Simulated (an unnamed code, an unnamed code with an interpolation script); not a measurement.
Rows from a G0W0 calculation on Sr2H6Ru (Fm-3m) (unnamed code; G0W0 on LDA, plane waves, PAW; PAW set soft_1; 4×4×4 mesh, 457 empty bands, screening to 150 eV, PAW set soft_1 files), in eV. Spin-orbit coupling is left out.

```
row                        k  band   start       Σx  Σc at the solution      Vxc
  A                        Γ    c1  10.082   -9.990              -4.809  -15.914
  B                        Γ    v1   6.367  -25.269               3.267  -21.586
  C  (0.000, -0.500, -0.500)    v3   5.749  -22.078               2.924  -18.690
  D  (0.000, -0.500, -0.500)    c1   8.461  -10.929              -3.886  -15.725
  E  (0.000, -0.500, -0.500)    v1   6.306  -24.928               3.216  -21.316
  F                        Γ    v4   4.274  -15.292               2.340  -11.834
```

Work out each quasiparticle level and how far it moved.

The quasiparticle equation reads E = start + Σx + Σc(E) − Vxc.

```
row  E (eV)  shift (eV)
  A  11.196      +1.115
  B   5.951      −0.416
  C   5.285      −0.464
  D   9.371      +0.910
  E   5.910      −0.396
  F   3.156      −1.118
```

Limits: not at the basis limit; no spin polarisation; d states lean on the start; no spin-orbit coupling.

Measured cost: 36 s on 8 threads of AMD EPYC 9B45 (Zen 5), shared host (unnamed code, G0W0, LDA, Sr2H6Ru, 9 atoms, k-mesh 4×4×4, cutoff 420 eV, 457 empty bands, screening cutoff 150 eV, contour deformation).

[Paths, hosts, dates, memory and timing lines, banners, echoed tables and standing remarks are left out of the program output.]

[Logs are printed without paths, hosts, clocks, repeated set-up lines and the standing remarks that a program may print on its own settings, such as how far it seeks lower states.]

[Runs of the session that timed out or met a known fault of the program may be left out.]

[Hosts, paths, dates, database ids (printed as entryN), source tags and the programs' standing remarks are cut or masked in the printed files.]
